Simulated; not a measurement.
Entries from a set of simulations; values are calculated unless marked as measured.

```
Effective band structure of ZnCu2SnS4
1.0
    -2.69849    2.69849    5.39559
     2.69849   -2.69849    5.39559
     2.69849    2.69849   -5.39559
Sn Zn Cu S
1 1 2 4
Direct
  0.50000 0.50000 0.00000
  0.00000 0.00000 0.00000
  0.75000 0.25000 0.50000
  0.25000 0.75000 0.50000
  0.10878 0.10878 0.48407
  0.62470 0.62470 0.51593
  0.37530 0.89122 0.00000
  0.89122 0.37530 0.00000
# method: DFT, LDA, plane-wave PAW, default files, scalar-relativistic (and 1 further level or step)
# program: unnamed code
# settings of one run: cutoff 420 eV, 10×10×10 k-mesh, Fermi-Dirac occupations, smearing width 0.05 eV, photon energies (21.2, 150, 400, 1486.7, 9251.7) eV, gaussian fwhm 0.2 eV, lorentzian fwhm at zero 0.2 eV, lorentzian slope 0.08 eV per eV, sample temperature 20 K, light linear, emission gaussian fwhm 0.2 eV, DOS k mesh 12×12×12, DOS method tetrahedron, spectral half width 0.2 eV, supercell matrix ([1, -2, 0], [1, 0, -2], [0, 1, 1]), paw
# cost: 2 runs, 63 s in all on 4 threads of Intel Xeon 6975P-C (Granite Rapids), shared host (the runs of this entry)
# notes: At 1486.7 eV the valence spectrum has its highest listed peaks within 13 eV at 2.2 eV (Cu 3d), 4.0 eV (mixed, Cu 3d leading) and 7.4 eV (Zn 3d), and the deeper Sn 4d line at 22.3 eV is higher still (without the spin–orbit splitting that a measurement shows). The run has no spin polarisation and ends without a clear gap; a semilocal functional can close a small gap by letting bands overlap. Spin–orbit coupling is left out, which matters for the heavy atoms here.
# least gap of the main run, on its meshes and path: under 0.05 eV or none
# weight of the stored levels near the edges (6 eV each way at most) held by levels of under half a state: 63 %, in 17.2 levels a point
# strongest listed peak within 13 eV of the zero, at 1486.7 eV: 2.2 eV binding, mostly Cu 3d
# strongest listed peak within 13 eV of the zero, at 21.2 eV: 4.2 eV binding, mostly S 3p
# Zn 3d centre of the filled part: -7.26 eV (10.0 states an atom)
```

[Logs are printed without paths, hosts, clocks, repeated set-up lines and the standing remarks that a program may print on its own settings, such as how far it seeks lower states.]

[Hosts, paths, dates, database ids (printed as entryN), source tags and the programs' standing remarks are cut or masked in the printed files.]

[Maps of the electrostatic potential energy from the program leave out the sawtooth potential of an applied field or a dipole correction, so their vacuum need not be flat; work functions include it.]
